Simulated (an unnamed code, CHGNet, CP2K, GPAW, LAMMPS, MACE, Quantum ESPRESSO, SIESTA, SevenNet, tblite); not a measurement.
# Glassy 54P2O5-23K2O-23MgO (mol %) (64 atoms) in tblite

Wanted: tblite inputs and outputs for glassy 54P2O5-23K2O-23MgO (mol %) (64 atoms), checked against a plane-wave reference.

Program: tblite 0.8.0. Level of theory: the method is named at each step. Results are calculated unless marked as measured.

### Step 1. Starting point

The cell holds 64 atoms: 14 P, 6 K, 3 Mg and 41 O. Cell: a = 9.764 Å, b = 9.764 Å, c = 9.764 Å, α = 90.0°, β = 90.0°, γ = 90.0°. 64 atoms (14 P, 6 K, 3 Mg, 41 O) placed at random at 2.49 g/cm³, melted at 4000 K for 10 ps at fixed volume with the Morse and Coulomb pair potential with partial charges (Pedone, Malavasi, Menziani, Cormack and Segre, J. Phys. Chem. B 110, 11780 (2006)). Quenched from 4000 K to 300 K at 6 K/ps and fixed volume, held 10 ps at zero pressure, then minimised at fixed cell.

The yardstick, on the same geometry:

```
method                                           : Kohn-Sham DFT, PBE, SSSP efficiency 1.3.0 pseudopotentials, plane waves (Quantum ESPRESSO 7.5); sssp-pbe-1.3.0-efficiency, cutoffs 60/480 Ry, Γ point
r.m.s. force component                           : 1.276 eV/Å
longest force                                    : 6.313 eV/Å
pressure                                         : 4.191 GPa
gap (highest filled to lowest empty level) : 3.541 eV
time                                             : 6.2 min on 2 MPI ranks of AMD EPYC 7R13 (Zen 3), shared host
CPU time                                         : 12 min
```

### Step 2. GFN1-xTB

Method: GFN1-xTB tight binding, diagonalisation.

run.py

```python
import numpy as np
from ase.io import read
from tblite.ase import TBLite

atoms = read("structure.xyz")
atoms.calc = TBLite(method="GFN1-xTB", electronic_temperature=580, accuracy=1.0, max_iterations=250, mixer_damping=0.4, verbosity=1)
energy = atoms.get_potential_energy()
forces = atoms.get_forces()
print(f"energy {energy:.6f} eV")
print("forces (eV/A)")
for i, (a, f) in enumerate(zip(atoms, forces)):
    print(f"{i:4d} {a.symbol:2s} {f[0]:10.5f} {f[1]:10.5f} {f[2]:10.5f}")
stress = -atoms.get_stress(voigt=False) * 160.21766
print("stress (GPa, compression positive)")
for row in stress:
    print(" ".join(f"{x:10.4f}" for x in row))
print("charges (e)")
print(np.array2string(atoms.get_charges(), precision=4, suppress_small=True, max_line_width=110, threshold=100000))
```

structure.xyz

```xyz
64
Lattice="9.76442 0.00000 0.00000 0.00000 9.76442 0.00000 0.00000 0.00000 9.76442" Properties=species:S:1:pos:R:3 pbc="T T T"
P 5.72429 1.16294 0.40962
P 6.67369 4.05223 0.70187
P 9.02047 4.17986 8.42347
P 9.27991 7.68235 1.95933
P 7.66829 2.35625 6.33789
P 2.93714 0.01455 0.90829
P 5.23060 5.64383 4.89715
P 6.63531 9.54013 7.56469
P 2.76978 1.87418 6.77377
P 2.00005 8.62872 6.58180
P 4.30865 2.75269 4.20485
P 4.68458 6.45467 0.56858
P 3.65189 6.19513 7.43287
P 0.06298 0.83994 0.91854
K 9.32766 4.86288 4.99118
K 5.78132 8.86629 3.44860
K 0.90838 4.33775 2.10931
K 2.80532 3.59760 0.36128
K 8.49690 7.54653 5.54844
K 0.98669 1.12164 4.16814
Mg 7.55463 2.06410 3.06124
Mg 2.65211 7.45474 3.27079
Mg 9.13198 7.40592 8.47884
O 9.07368 1.00212 9.41710
O 4.42416 6.65123 4.10535
O 4.32525 6.31621 8.81151
O 4.71573 4.24088 4.44808
O 6.07806 0.50795 8.82928
O 4.71250 5.85797 6.36064
O 8.54162 3.17617 7.32888
O 5.90425 2.73482 0.33931
O 6.32813 3.02228 6.43329
O 8.25084 2.31280 4.95495
O 9.41603 1.76013 2.03080
O 7.72922 4.22174 9.36545
O 5.51387 1.95689 3.80627
O 3.47740 6.12522 1.39075
O 4.25963 0.81621 0.73956
O 5.68621 5.23256 0.71729
O 7.45181 0.89657 6.84037
O 2.97903 7.51323 7.01417
O 3.48375 2.18606 8.04100
O 2.63102 5.12212 7.42194
O 0.70392 8.40551 7.31492
O 8.94899 6.92932 0.69113
O 6.70913 5.74509 4.84335
O 1.42385 2.44648 6.45760
O 1.80232 8.43128 5.09009
O 8.19088 7.86993 2.96233
O 2.92913 9.20394 2.29815
O 0.35923 3.78557 9.33762
O 3.62387 2.20442 5.49532
O 2.52020 0.31217 6.75971
O 5.34592 7.75217 0.85204
O 5.54014 9.12368 6.63541
O 7.47925 8.36557 7.94121
[... 4 atom lines left out ...]
O 1.63417 0.88827 0.77969
O 0.71202 7.03458 2.63376
O 9.13696 5.51895 7.74641
O 7.27508 3.83459 2.04252
```

The run is started by

```sh
OMP_NUM_THREADS=1 python run.py > output.txt
```

Log:

```text
------------------------------------------------------------
  cycle        total energy    energy error   density error
------------------------------------------------------------
      1     -221.2820410790  -2.2242177E+02   1.0387379E+00
      2     -213.5919245558   7.6901165E+00   9.9223778E-01
      3     -220.7118149618  -7.1198904E+00   6.2662548E-01
      4     -229.9234266738  -9.2116117E+00   2.2216923E-01
      5     -236.3590550527  -6.4356284E+00   1.0915714E-01
      6     -237.3833791982  -1.0243241E+00   4.9884500E-02
      7     -237.5597006172  -1.7632142E-01   3.1703249E-02
      8     -237.4800444557   7.9656161E-02   2.7222087E-02
      9     -237.5910953172  -1.1105086E-01   1.1337467E-02
     10     -237.6093185364  -1.8223219E-02   4.2721129E-03
     11     -237.6100610035  -7.4246704E-04   1.1813332E-03
     12     -237.6102666657  -2.0566223E-04   5.0974536E-04
     13     -237.6102785664  -1.1900652E-05   2.7808426E-04
     14     -237.6102898851  -1.1318749E-05   8.8685460E-05
     15     -237.6102903911  -5.0597939E-07   5.0621271E-05
     16     -237.6102905686  -1.7750747E-07   1.1541680E-05
------------------------------------------------------------
energy -6465.705340 eV
forces (eV/A)
   0 P     1.99935   -0.92133    1.89724
   1 P     0.81496    0.00611    1.41106
   2 P     2.93345    0.74524    0.53868
   3 P    -0.81528   -0.96672    0.53275
   4 P    -5.11976    2.29725   -1.31340
   5 P    -2.10893   -5.36758   -1.17421
   6 P     1.14737    1.90659   -2.00973
   7 P    -1.81079   -3.23812   -3.18578
   8 P    -1.59558    2.72634    2.95849
   9 P    -2.88950    0.72917   -1.88210
  10 P    -1.00606   -1.77305   -2.65695
  11 P    -1.16780    3.78895    2.57715
  12 P    -2.58647   -3.52800    0.00500
  13 P    -2.25917    0.48914   -1.68106
  14 K     1.03459   -5.55074    0.23520
  15 K    -0.23187   -0.00498   -0.26444
  16 K    -8.29930    3.28742    6.56060
  17 K     8.92962   -3.70379   -8.56138
  18 K    -1.98993    5.72032    0.91184
  19 K     0.17341   -0.12813    0.13206
  20 Mg   -0.21849    0.01128   -0.19492
  21 Mg   -0.15215    0.40067   -0.38455
  22 Mg   -0.01087    0.24780    1.07726
  23 O     0.83559   -0.18854    0.11196
[...]
56 O     0.40464    0.53473    0.15776
  57 O    -0.33126    0.36607    0.12414
  58 O    -0.67937   -0.53698    0.30341
  59 O     0.41973    0.32372    0.20761
  60 O     0.92998    2.66417   -0.16671
  61 O     2.24412   -0.66467    1.03128
  62 O    -0.13445    0.82205   -0.22749
  63 O     0.36907    0.06766    0.59343
stress (GPa, compression positive)
    5.4653    -1.9052    -4.2708
   -1.9052     7.3034     1.2891
   -4.2708     1.2891     5.3235
charges (e)
[ 0.56    0.5512  0.5489  0.5369  0.543   0.5513  0.5447  0.5469  0.5401  0.5483  0.543   0.5429  0.5456
  0.5424  0.5846  0.5301  0.5663  0.5704  0.5664  0.5838  0.8931  0.8746  0.8921 -0.3789 -0.4372 -0.1809
 -0.2089 -0.1331 -0.1908 -0.1892 -0.1915 -0.4193 -0.4455 -0.4684 -0.1865 -0.4171 -0.4193 -0.1548 -0.181
 -0.2125 -0.1726 -0.3941 -0.3675 -0.4146 -0.4401 -0.385  -0.4458 -0.4573 -0.4469 -0.4314 -0.3648 -0.2158
 -0.1956 -0.3609 -0.3908 -0.4061 -0.3909 -0.4578 -0.3704 -0.2696 -0.2312 -0.4797 -0.4265 -0.3765]
```

Banners, paths, timers and routine set-up lines are dropped from the logs unmarked, and long logs keep their key lines alone; longer cuts are marked.

Against the reference:

| Item | Value |
| --- | --- |
| r.m.s. force component | 1.88 eV/Å |
| r.m.s. difference of force components | 1321 meV/Å |
| longest difference of force vectors | 11350 meV/Å |
| force difference over r.m.s. force | 103.5 % |
| slope of forces against the reference's | 1.05 |
| correlation of force components | 0.7124 |
| pressure | 6.031 GPa |
| pressure difference | 1.839 GPa |

Length of the force difference by element (eV/Å):

| element | atoms | mean | most |
| --- | --- | --- | --- |
| K | 6 | 5.5 | 11 |
| Mg | 3 | 0.49 | 0.99 |
| O | 41 | 0.56 | 0.98 |
| P | 14 | 1.3 | 1.9 |

The surroundings of O28, whose charge lies farthest from its element's mean, nearest first, numbered as they follow in the input and with coordinates relative to it.

| atom | x | y | z | distance (Å) | Mulliken charge (e) | Fx | Fy | Fz (eV/Å) |
| --- | --- | --- | --- | --- | --- | --- | --- | --- |
| O28 | 0.00 | 0.00 | 0.00 | 0.00 | -0.13 | -0.82 | 1.03 | 1.36 |
| P1 | -0.35 | 0.65 | 1.34 | 1.54 | 0.56 | 2.00 | -0.92 | 1.90 |
| P8 | 0.56 | -0.73 | -1.26 | 1.56 | 0.55 | -1.81 | -3.24 | -3.19 |
| O40 | 1.37 | 0.39 | -1.99 | 2.45 | -0.21 | 2.10 | -0.83 | 0.19 |
| O38 | -1.82 | 0.31 | 1.67 | 2.49 | -0.15 | 1.37 | 2.38 | -0.18 |
| O59 | 0.63 | 0.30 | 2.42 | 2.52 | -0.37 | -0.68 | -0.54 | 0.30 |
| O56 | 1.40 | -1.91 | -0.89 | 2.53 | -0.41 | 1.40 | -0.33 | 0.67 |
| O55 | -0.54 | -1.15 | -2.19 | 2.53 | -0.39 | 0.39 | 0.49 | 0.53 |
| O31 | -0.17 | 2.23 | 1.27 | 2.57 | -0.19 | -1.76 | 0.49 | -1.57 |

Atoms are counted from 1 here, from 0 in the log.

Forces lie 104 % from the reference's.

The difference per atom is largest on K (5.5 eV/Å on average, against 1.3 on P).

### Step 3. What came out

| Property | Result |
| --- | --- |
| force difference from the reference | tblite GFN1-xTB, 104 % |

What this shows: Tight binding differs by 104 % (tblite GFN1-xTB); it is another model, with fitted parameters of its own, and the xTB methods hold dispersion. tblite GFN1-xTB, at 104 %: too far off to be of use; its pressure misses by +1.8 GPa. Periodic xTB results under one method name differ between programs and library versions. The reference's pressure holds the uncorrected Pulay stress of its 60 Ry basis, so small pressure differences, and their order, may be the reference's own error. The quench rate of 6 K/ps is many orders above laboratory rates, so the cell is likely richer in defects and strain than a real sample. The network of bonds at the start is that of the classical potential that made the cell, and needn't be the one that DFT or experiment would give. The reference's pressure of 4.2 GPa belongs to a cell and atoms that aren't relaxed at this level. The electronic-structure runs sample only Γ, in a cell whose shortest periodic width is 10 Å.

[Also dropped from logs without a mark: logging warnings of Python, and SIESTA's first energy breakdown and zero terms.]

[Logs are printed without paths, hosts, clocks, repeated set-up lines and the standing remarks that a program may print on its own settings, such as how far it seeks lower states.]

[Hosts, paths, dates, database ids (printed as entryN), source tags and the programs' standing remarks are cut or masked in the printed files.]
